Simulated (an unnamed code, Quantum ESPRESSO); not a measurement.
# ErH3 (Fm-3m): faulty phonon inputs

Aim: a sound run on ErH3 (Fm-3m), then inputs with one fault each.

Method: DFT PBEsol, scalar-relativistic, plane waves, PseudoDojo norm-conserving, 4f in core pseudopotentials, in Quantum ESPRESSO 7.5.

This is a report of a sequence of runs, with most program output left out.

### 1. Starting point

Symmetry: Fm-3m, No. 225, cubic system. Conventional cell: a = 5.012 Å, b = 5.012 Å, c = 5.012 Å, α = 90.00°, β = 90.00°, γ = 90.00°. Nearest to Er lie 14 H at 2.17 to 2.51 Å. Nearest to H lie 4 Er at 2.17 Å and 4 H at 2.17 Å. Nearest to H lie 8 H at 2.17 Å and 6 Er at 2.51 Å. Farther neighbours are not listed.

As a file:

```cif
data_structure
_symmetry_space_group_name_H-M 'P 1'
_symmetry_Int_Tables_number 1
_cell_length_a 3.5442
_cell_length_b 3.5442
_cell_length_c 3.5442
_cell_angle_alpha 60.000
_cell_angle_beta 60.000
_cell_angle_gamma 60.000
_cell_volume 31.48
loop_
_atom_site_label
_atom_site_type_symbol
_atom_site_fract_x
_atom_site_fract_y
_atom_site_fract_z
_atom_site_occupancy
Er1 Er 0.00000 0.00000 0.00000 1
H2 H 0.25000 0.25000 0.25000 1
H3 H 0.75000 0.75000 0.75000 1
H4 H 0.50000 0.50000 0.50000 1
```

### 2. Ground state

The response is built on this ground state, so it is converged far tighter than an energy would need. Occupations are smeared.

The input, scf.in:

```
&control
   calculation = 'scf'
   prefix = 'x'
   outdir = './tmp'
   pseudo_dir = './pseudo'
   tprnfor = .true.
   tstress = .true.
/
&system
   ibrav = 2
   celldm(1) = 9.47186257
   nat = 4
   ntyp = 2
   ecutwfc = 64.0
   input_dft = 'pbesol'
   occupations = 'smearing'
   smearing = 'mv'
   degauss = 0.02
/
&electrons
   conv_thr = 1.0d-12
   mixing_beta = 0.7
   electron_maxstep = 100
/
ATOMIC_SPECIES
 Er    167.2590  Er.upf
 H       1.0080  H.upf
ATOMIC_POSITIONS crystal
 Er     0.000000000   0.000000000   0.000000000
 H      0.250000000   0.250000000   0.250000000
 H      0.750000000   0.750000000   0.750000000
 H      0.500000000   0.500000000   0.500000000
K_POINTS automatic
 12 12 12 0 0 0
```

Command:

```console
> OMP_NUM_THREADS=1 mpirun -n 4 pw.x -nk 4 -in scf.in > scf.out
```

It took 7.2 s on 4 MPI ranks of Arm Neoverse V1, shared host.

Numbers from this step:

| Property | Result |
| --- | --- |
| volume per atom | 7.870 Å³ |
| pressure | -0.04 GPa |
| gap on the k-mesh | 0 eV |

The cell stands at -0.04 GPa, close enough for phonons.

### 3. Linear response at Γ

At q = 0 one unit cell holds all displacements; symmetry groups them into irreducible representations that are solved one by one. With smeared occupations no response to a homogeneous field can be asked.

The input, ph.in:

```
phonons
&inputph
   prefix = 'x'
   outdir = './tmp'
   fildyn = 'g.dyn'
   tr2_ph = 1.0d-18
   alpha_mix(1) = 0.4
   nmix_ph = 8
/
0.000000000 0.000000000 0.000000000
```

Command:

```console
> OMP_NUM_THREADS=1 mpirun -n 4 ph.x -nk 4 -in ph.in > ph.out
```

Wall time 3 min (4 MPI ranks).

Numbers from this step:

| Item | Value |
| --- | --- |
| largest acoustic frequency at the zone centre before the sum rule | -5.5 cm⁻¹ |
| highest optical zone-centre mode (no LO-TO term) | 1107 cm⁻¹ |
| lowest optical zone-centre mode | -133.2 cm⁻¹ |

The acoustic modes at Γ come out as far as 5.5 cm⁻¹ from zero, where they should vanish, a small numerical error. The lowest optical mode is imaginary, 133i cm⁻¹, an instability at this level and on this k mesh.

### 4. Ground state: a wrong count of atoms

scf.in: that of step 2 with these lines changed.

```diff
@@ -11,3 +11,3 @@
    celldm(1) = 9.47186257
-   nat = 4
+   nat = 5
    ntyp = 2
@@ -20,5 +20,5 @@
 &electrons
-   conv_thr = 1.0d-12
+   conv_thr = 1.0d-10
    mixing_beta = 0.7
-   electron_maxstep = 100
+   electron_maxstep = 60
 /
```

Command:

```console
> OMP_NUM_THREADS=1 mpirun -n 4 pw.x -nk 4 -in scf.in > scf.out
```

It took 0.5 s on 4 MPI ranks.

The program refused the input: “Error in routine read_cards (5): wrong number of columns in ATOMIC_POSITIONS”.

The fault: a wrong count of atoms.

The count has to match the list of positions.

### 5. Results

```json
{
 "A wrong count of atoms (pw.x)": "refused: Error in routine read_cards (5): wrong number of columns in ATOMIC_POSITIONS"
}
```

**Reading.** An error message ends the chain for a wrong count of atoms.

[Host names and launcher messages were left out of these logs when they were recorded.]

[Logs are printed without paths, hosts, clocks, repeated set-up lines and the standing remarks that a program may print on its own settings, such as how far it seeks lower states.]

[Hosts, paths, dates, database ids (printed as entryN), source tags and the programs' standing remarks are cut or masked in the printed files.]
